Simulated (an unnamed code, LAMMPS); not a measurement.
# Liquid 54SiO2-18Na2O-14BaO-14ZnO (mol %) at 2500 K (76 atoms): cost and accuracy of settings

One fixed geometry of liquid 54SiO2-18Na2O-14BaO-14ZnO (mol %) at 2500 K (76 atoms) is solved on a ladder of settings. A setting counts as converged where the r.m.s. difference of forces stays under 1 % of the r.m.s. force.

Program: the unnamed code. Level of theory: Kohn-Sham DFT, PBE, PAW (set soft_2), plane waves. Results are calculated unless marked as measured.

## 1. The starting structure

The cell holds 76 atoms: 15 Si, 10 Na, 4 Ba, 4 Zn and 43 O. Its edges and angles: a = 10.338 Å, b = 10.338 Å, c = 10.338 Å, α = 90.0°, β = 90.0°, γ = 90.0°. 76 atoms (15 Si, 10 Na, 4 Ba, 4 Zn, 43 O) placed at random at 3.23 g/cm³, melted at 4000 K for 10 ps at fixed volume with the Morse and Coulomb pair potential with partial charges (Pedone, Malavasi, Menziani, Cormack and Segre, J. Phys. Chem. B 110, 11780 (2006)). Snapshot at the end of a hold of 10 ps at 2500 K and fixed volume.

Before any run, some limits are plain. The network of bonds at the start is that of the classical potential that made the cell, and needn't be the one that DFT or experiment would give. Only the Γ point is sampled in the main run, in a cell whose shortest periodic width is 10 Å. The levels lack spin–orbit coupling, which is large for the heavy elements here.

## 2. How the cell was made

A classical potential makes the cell.

This step: classical MD, Morse and Coulomb pair potential with partial charges (Pedone, Malavasi, Menziani, Cormack and Segre, J. Phys. Chem. B 110, 11780 (2006)) (LAMMPS 22 Jul 2025 - Update 4).

Input file in.lmp:

```
# melt-quench of Si15Na10Ba4Zn4O43
units metal
atom_style charge
boundary p p p
region box block 0 10.3383 0 10.3383 0 10.3383
create_box 5 box
mass 1 28.0850   # Si
mass 2 22.9898   # Na
mass 3 137.3270   # Ba
mass 4 65.3800   # Zn
mass 5 15.9990   # O
create_atoms 1 random 15 667492 NULL overlap 1.5 maxtry 2000
create_atoms 2 random 10 667499 NULL overlap 1.5 maxtry 2000
create_atoms 3 random 4 667506 NULL overlap 1.5 maxtry 2000
create_atoms 4 random 4 667513 NULL overlap 1.5 maxtry 2000
create_atoms 5 random 43 667520 NULL overlap 1.5 maxtry 2000
pair_style hybrid/overlay pedone 5.5 coul/long 8.0
pair_coeff * * coul/long
pair_coeff 1 5 pedone 0.340554 2.006700 2.100000 1   # Si-O
pair_coeff 2 5 pedone 0.023363 1.763867 3.006315 5   # Na-O
pair_coeff 3 5 pedone 0.065011 1.547596 3.393410 5   # Ba-O
pair_coeff 4 5 pedone 0.001221 3.150679 2.851850 1   # Zn-O
pair_coeff 5 5 pedone 0.042395 1.379316 3.618701 22   # O-O
set type 1 charge 2.4
set type 2 charge 0.6
set type 3 charge 1.2
set type 4 charge 1.2
set type 5 charge -1.2
kspace_style pppm 1.0e-4
neigh_modify delay 0 every 1 check yes
thermo_style custom step time temp pe press density
thermo_modify norm yes
timestep 0.002
thermo 100
# [... 18 lines left out ...]
compute msd all msd com yes
thermo 1250
fix md all nvt temp 2500 2500 0.2
run 5000 post no
print "== T2500: mean square displacement over the hold $(c_msd[4]:%.2f) A^2"
unfix md
uncompute msd
write_dump all custom T2500.dump id type xs ys zs modify sort id
```

Command:

```console
$ lmp -in in.lmp -log none -nocite
```

Numbers of over 12 decimals in the logs are rounded to 6 here.

What it wrote:

```text
LAMMPS (22 Jul 2025 - Update 4)
Created orthogonal box = (0 0 0) to (10.3383 10.3383 10.3383)
Created 15 atoms
Created 10 atoms
Created 4 atoms
Created 4 atoms
Created 43 atoms
PPPM initialization ...
  G vector (1/distance) = 0.37031856
  grid = 10 10 10
  estimated relative force accuracy = 8.6923392e-05
   Step          Time           Temp          PotEng         Press         Density
         0   0              0             -0.50773159     579353.41      3.2309605
        84   0.168          0             -12.712381     -3952.5021      3.2309605
Minimization stats:
[... 19 lines left out ...]
   Step          Time           Temp          PotEng         Press         Density
[... 5 lines left out ...]
   Step          Time           Temp          PotEng         Press         Density
[... 2 lines left out ...]
     12500   25             2599.2479     -12.442403      34782.888      3.2309605
     13750   27.5           2725.0706     -12.456586      27383.678      3.2309605
     15000   30             2276.4666     -12.43789       26834.412      3.2309605
     16000   32             2449.0681     -12.472796      29662.563      3.2309605
== T2500: mean square displacement over the hold 17.63 A^2
```

## 3. Plane-wave single point

This run is the reference for what follows, at a cutoff of 420 eV.

Input file input.yaml:

```yaml
crystal:
  lattice:
    - [10.3383, 0.0, 0.0]
    - [0.0, 10.3383, 0.0]
    - [0.0, 0.0, 10.3383]
  atoms:
    - { symbol: Si, position: [0.74269, 0.95358, 0.08312] }
    - { symbol: Si, position: [0.48187, 0.12366, 0.09986] }
    - { symbol: Si, position: [0.74708, 0.97327, 0.80615] }
    - { symbol: Si, position: [0.38446, 0.60962, 0.09665] }
    - { symbol: Si, position: [0.01146, 0.60496, 0.58618] }
    - { symbol: Si, position: [0.26252, 0.91452, 0.05432] }
    - { symbol: Si, position: [0.53156, 0.13738, 0.39357] }
    - { symbol: Si, position: [0.43951, 0.93884, 0.77908] }
    - { symbol: Si, position: [0.30623, 0.46582, 0.81738] }
    - { symbol: Si, position: [0.96244, 0.4746, 0.09015] }
    - { symbol: Si, position: [0.9185, 0.4045, 0.78528] }
    - { symbol: Si, position: [0.01662, 0.88993, 0.54776] }
    - { symbol: Si, position: [0.73428, 0.64046, 0.47532] }
    - { symbol: Si, position: [0.23169, 0.0417, 0.37547] }
    - { symbol: Si, position: [0.9086, 0.13884, 0.62398] }
    - { symbol: Na, position: [0.33921, 0.32564, 0.08181] }
    - { symbol: Na, position: [0.59102, 0.90981, 0.55259] }
    - { symbol: Na, position: [0.52433, 0.48131, 0.26529] }
    - { symbol: Na, position: [0.84114, 0.37249, 0.39594] }
    - { symbol: Na, position: [0.70868, 0.23088, 0.95228] }
    - { symbol: Na, position: [0.01614, 0.89635, 0.2583] }
    - { symbol: Na, position: [0.26134, 0.09606, 0.63453] }
    - { symbol: Na, position: [0.09836, 0.33431, 0.53266] }
    - { symbol: Na, position: [0.14761, 0.50871, 0.26849] }
    - { symbol: Na, position: [0.55122, 0.7997, 0.20867] }
    - { symbol: Ba, position: [0.31451, 0.69083, 0.50413] }
    - { symbol: Ba, position: [0.08238, 0.15938, 0.9682] }
    - { symbol: Ba, position: [0.62279, 0.6343, 0.85027] }
    - { symbol: Ba, position: [0.03086, 0.70653, 0.8701] }
    - { symbol: Zn, position: [0.82382, 0.0554, 0.37428] }
    - { symbol: Zn, position: [0.55836, 0.40992, 0.60428] }
    - { symbol: Zn, position: [0.4218, 0.25452, 0.81715] }
    - { symbol: Zn, position: [0.8358, 0.69084, 0.19191] }
    - { symbol: O, position: [0.20736, 0.53188, 0.73885] }
    - { symbol: O, position: [0.19629, 0.00091, 0.2393] }
    - { symbol: O, position: [0.64233, 0.71156, 0.58927] }
    - { symbol: O, position: [0.15031, 0.14725, 0.45227] }
    - { symbol: O, position: [0.61815, 0.01947, 0.4028] }
    - { symbol: O, position: [0.35368, 0.51648, 0.21515] }
    - { symbol: O, position: [0.95598, 0.27637, 0.69082] }
    - { symbol: O, position: [0.89634, 0.6516, 0.49173] }
    - { symbol: O, position: [0.08265, 0.32512, 0.15743] }
    - { symbol: O, position: [0.59907, 0.99124, 0.06826] }
    - { symbol: O, position: [0.10356, 0.55488, 0.47308] }
    - { symbol: O, position: [0.93889, 0.53208, 0.69602] }
    - { symbol: O, position: [0.23952, 0.30843, 0.89198] }
    - { symbol: O, position: [0.33447, 0.05218, 0.06783] }
    - { symbol: O, position: [0.37759, 0.06691, 0.39219] }
    - { symbol: O, position: [0.75839, 0.10405, 0.72226] }
    - { symbol: O, position: [0.6825, 0.49273, 0.48473] }
    - { symbol: O, position: [0.51378, 0.20589, 0.22991] }
    - { symbol: O, position: [0.34701, 0.51036, 0.9668] }
    - { symbol: O, position: [0.8008, 0.04344, 0.1979] }
    - { symbol: O, position: [0.41948, 0.41882, 0.74104] }
    - { symbol: O, position: [0.98553, 0.02015, 0.65547] }
    - { symbol: O, position: [0.60312, 0.93247, 0.768] }
    - { symbol: O, position: [0.39735, 0.85977, 0.64683] }
    - { symbol: O, position: [0.38599, 0.86657, 0.90069] }
    - { symbol: O, position: [0.52905, 0.66146, 0.09687] }
    - { symbol: O, position: [0.87552, 0.90375, 0.47855] }
    - { symbol: O, position: [0.11434, 0.9128, 0.0062] }
    - { symbol: O, position: [0.78735, 0.01694, 0.94575] }
    - { symbol: O, position: [0.97733, 0.42717, 0.9335] }
    - { symbol: O, position: [0.13011, 0.90913, 0.45934] }
    - { symbol: O, position: [0.77271, 0.4028, 0.85112] }
    - { symbol: O, position: [0.84173, 0.86771, 0.7374] }
    - { symbol: O, position: [0.52878, 0.24186, 0.49677] }
    - { symbol: O, position: [0.81808, 0.49361, 0.16069] }
    - { symbol: O, position: [0.29591, 0.7737, 0.11015] }
    - { symbol: O, position: [0.99419, 0.61455, 0.12062] }
    - { symbol: O, position: [0.4964, 0.23193, 0.98981] }
    - { symbol: O, position: [0.85548, 0.19456, 0.49678] }
    - { symbol: O, position: [0.38942, 0.07917, 0.78502] }
    - { symbol: O, position: [0.70434, 0.67637, 0.33797] }
    - { symbol: O, position: [0.80406, 0.81162, 0.05278] }
    - { symbol: O, position: [0.05455, 0.75227, 0.61732] }
kpoints:
  mp_grid: { grid: [1, 1, 1] }
hamiltonian:
  xc: pbe
scf:
  occupations: { method: fixed }
output:
  forces: true
  stress: true
  populations: true
  dos:
    method: { smearing: { sigma: 0.1 } }
    de: 0.1
    projected: { site_lists: { Ba: [Ba], Na: [Na], O: [O], Si: [Si], Zn: [Zn] } }
  eigenvalues: true
  write_density: true
  write_potential: true
  volumetric_format: npy
```

Command:

```console
$ dft run input.yaml --threads 4 --pin off --max-ram 8192MiB --backend cpu --events-out ev --progress --plain --runs-dir out
```

What it wrote:

```text
Engine: dft, aarch64-unknown-linux-gnu
Pseudopotentials: kind: paw
Pseudopotential: Si, paw, valence charge 4, recommended cutoff 420 eV (normal), Si.paw
Pseudopotential: Na, paw, valence charge 9, recommended cutoff 420 eV (normal), Na.paw
Pseudopotential: Ba, paw, valence charge 10, recommended cutoff 420 eV (normal), Ba.paw
Pseudopotential: Zn, paw, valence charge 12, recommended cutoff 420 eV (normal), Zn.paw
Pseudopotential: O, paw, valence charge 6, recommended cutoff 420 eV (normal), O.paw
[... 5 lines on functional and potentials left out ...]
Crystal: 76 atoms, lattice volume = 1104.962 Å³
Basis set: ecut = 420 eV, 21631 PW (Γ), exchange–correlation on 144×144×144 points (8 copies of the dense FFT grid, shifted against one another)
Bands: 324, of which v1, the nominal top of the filled ones, is band 248 counted from 1 (247 counted from 0)
Symmetry: 1 space group operations
Space group: P1 (ITA 1), of the structure as read, at distance tolerance 1.0e-4 Å
k-points: 1
[... 11 lines on functional and potentials left out ...]
Initial density: superposition of atomic densities (neutral atoms: chi_scale 0, normalization atom), corrected by the library's trained network
Initial wavefunctions: pseudopotential atomic-orbital guess
Functional: x = pbe(κ = 0.804, μ = 0.219515), c = pbe(β = 0.066725)
SCF iter   1: F=—  HF=-85928.192108 eV  |F-HF|=—  |Δ(HF+E_count)|=         —  Δρ=3.18e-3  dr2=1.71e-1  ethr=1.77e-3  ⟨swp⟩=4.0  Hψ=1201  notcnv=0  defer=74
preconditioner: auto → Resta (q_TF=auto, 2.387 Å⁻¹)  ε∞=3.3  [insulator: Δε(μ)=1.277 eV  Ē_g=15.803 eV  n_scr=250 (ndim 8)  ℏωp=24.2 eV  f_vac=0.141  ε∞_Penn≈3.3]
SCF iter   2: F=—  HF=-85928.163636 eV  |F-HF|=—  |Δ(HF+E_count)|=   2.85e-2  Δρ=1.81e-3  dr2=3.88e-2  ethr=3.45e-5  ⟨swp⟩=2.0  Hψ=538  notcnv=0  defer=74
SCF iter   3: F=—  HF=-85928.161616 eV  |F-HF|=—  |Δ(HF+E_count)|=   2.02e-3  Δρ=8.37e-4  dr2=1.36e-2  ethr=7.82e-6  ⟨swp⟩=2.0  Hψ=435  notcnv=0  defer=74
SCF iter   4: F=—  HF=-85928.161167 eV  |F-HF|=—  |Δ(HF+E_count)|=   4.49e-4  Δρ=4.44e-4  dr2=2.34e-3  ethr=2.75e-6  ⟨swp⟩=2.0  Hψ=417  notcnv=0  defer=74
SCF iter   5: F=—  HF=-85928.161025 eV  |F-HF|=—  |Δ(HF+E_count)|=   1.42e-4  Δρ=1.95e-4  dr2=4.83e-4  ethr=4.72e-7  ⟨swp⟩=2.0  Hψ=420  notcnv=0  defer=74
SCF iter   6: F=—  HF=-85928.161172 eV  |F-HF|=—  |Δ(HF+E_count)|=   1.47e-4  Δρ=1.00e-4  dr2=1.09e-4  ethr=9.74e-8  ⟨swp⟩=2.0  Hψ=415  notcnv=0  defer=74
SCF iter   7: F=—  HF=-85928.161176 eV  |F-HF|=—  |Δ(HF+E_count)|=   3.93e-6  Δρ=3.00e-5  dr2=1.23e-5  ethr=2.20e-8  ⟨swp⟩=2.0  Hψ=457  notcnv=0  defer=72
SCF iter   8: F=—  HF=-85928.162344 eV  |F-HF|=—  |Δ(HF+E_count)|=   1.17e-3  Δρ=1.88e-5  dr2=3.86e-6  ethr=2.49e-9  ⟨swp⟩=2.0  Hψ=572  notcnv=0  defer=72
SCF iter   9: F=—  HF=-85928.162345 eV  |F-HF|=—  |Δ(HF+E_count)|=   1.83e-6  Δρ=7.83e-6  dr2=7.08e-7  ethr=7.78e-10  ⟨swp⟩=2.0  Hψ=457  notcnv=0  defer=72
SCF iter  10: F=—  HF=-85928.162346 eV  |F-HF|=—  |Δ(HF+E_count)|=   4.68e-7  Δρ=3.86e-6  dr2=1.82e-7  ethr=1.43e-10  ⟨swp⟩=2.0  Hψ=427  notcnv=0  defer=72
SCF iter  11: F=-85928.162346 eV  HF=-85928.162346 eV  |F-HF|=1.14e-8  |Δ(HF+E_count)|=   1.09e-7  Δρ=2.03e-6  dr2=4.81e-8  ethr=2.02e-11  ⟨swp⟩=23.0  Hψ=3175  notcnv=0
SCF 1 converged in 11 iterations: F = -85928.162346 eV  dr2 = 4.81e-8
  greatest PAW one-centre occupation: 1.000 electrons in one spin orbital (limit 2), on the Na atom at site 16 (counted from 0), in its partial waves of l = 1
SCF converged after 11 iterations
Free energy (F): -85928.162346 eV
Harris-Foulkes:  -85928.162346 eV  (|F-HF|=1.14e-8)
Internal energy: -85928.162346 eV  (E = F + TS)
E sigma→0 (E₀):  -85928.162346 eV
Fermi energy:    5.467860 eV
--- Per-component energies (eV) ---
  E_band       = -3160.429641
  E_kinetic    = 10745.962808
  E_local      = -44623.076500  (includes V_loc(G=0)·N_el)
  E_nonlocal   = 6298.215482
  E_hartree    = 17117.742499
  E_xc         = -5656.742010
  E_vxc        = -6060.797239  (∫ρ·V_xc dr)
  E_paw        = -45377.635188  (= ΣΔE_a)
  E_vpaw       = -3756.322139  (= ΣTr[D̂ρ^β])
  E_aug_tail   = 0.105941  (compensation charges beyond the density's cutoff)
  E_ewald      = -24432.735377
  E_smearing   = -0.000000  (= −TS)
  E_closure    = 0.000000  (closes the sum)
  Σ components = -85928.162346   (vs F -85928.162346, Δ=0.00e0)
--- Forces (eV/Å), atoms counted from 1 ---
  atom   1  Si     4.29336864     0.90949497     0.33923469
  atom   2  Si     0.96124003    -3.49649829    -2.05029240
  atom   3  Si     2.43239703    -1.94387321    -4.62226464
  atom   4  Si    -1.31367633     2.61274923    -1.52053136
  atom   5  Si    -0.14184100     2.09646731    -5.23261846
  atom   6  Si     0.09380936    -1.57383442    -1.10366260
  atom   7  Si    -4.34914192    -0.12506805    -3.13675304
  atom   8  Si     1.51764669    -2.80050451    -1.30272046
  atom   9  Si    -4.32133380    -3.26385146     8.48847626
  atom  10  Si    -1.45444563    -7.28856965     0.99634972
  atom  11  Si    -3.66973795    -1.52363583     2.17388662
  atom  12  Si    -6.92546401     1.28829688     3.02180244
  atom  13  Si     0.09803526     1.16774600     6.44183768
  atom  14  Si    -3.92140589     1.13810527     2.07216154
[...]
atom  75  O     -0.83282965    -0.91120496     1.44366253
  atom  76  O      1.83431889     0.58422744     2.54115167
  max |Σ_I F_I| component: 9.26e-5 eV/Å
--- Stress (GPa, compression-positive) ---
        6.640215       0.712681       2.373670
        0.712680       6.143165      -2.182773
        2.373671      -2.182774       6.788711
  P = ⅓ Tr σ = 6.5240 GPa (65.240 kbar)
--- Band table (eV) ---
  k-point 0: bands = ["-46.1483", "-45.8887", "-45.8026", "-45.7402", [... 308 levels ...], "13.1445", "13.1919", "13.2189", "13.2693", "13.2745", "13.2909", "13.3587", "13.3709", "13.3913", "13.4372", "13.4748", "13.5359"]
--- Löwdin populations: 76 sites ---
  site symbol       q [e]
     0     Si      2.3912
     1     Si      2.3777
     2     Si      2.3791
[...]
75      O      6.8501
  spilling = 0.011204 (of n_electrons = 496.000000)
```

The job ended after 14 s (4 threads of Arm Neoverse V2, shared host; peak memory 1.4 GiB; 52 s of CPU time).

In the SCF lines HF is the Harris–Foulkes energy and dr2 the Hartree energy of the density residual, in eV; the loop may stop once dr2 is under the threshold and the program's other checks hold. Hψ counts applications of the Hamiltonian.

Numbers from this run:

| Property | Result |
| --- | --- |
| free energy | -85928.1623 eV |
| free energy per atom | -1130.6337 eV/atom |
| SCF cycles | 11 |
| pressure | 6.524 GPa |
| r.m.s. force component | 2.389 eV/Å |
| longest force | 10.07 eV/Å |
| Fermi energy | 5.468 eV |
| gap (highest filled to lowest empty level) | 0.9751 eV |
| spilling of the projection | 0.0112 |

The r.m.s. force component of 2.4 eV/Å and the pressure of 6.5 GPa set the scale for the differences below.

(Part 1 of 3 ends here.)

[Logs are printed without paths, hosts, clocks, repeated set-up lines and the standing remarks that a program may print on its own settings, such as how far it seeks lower states.]

[Hosts, paths, dates, database ids (printed as entryN), source tags and the programs' standing remarks are cut or masked in the printed files.]
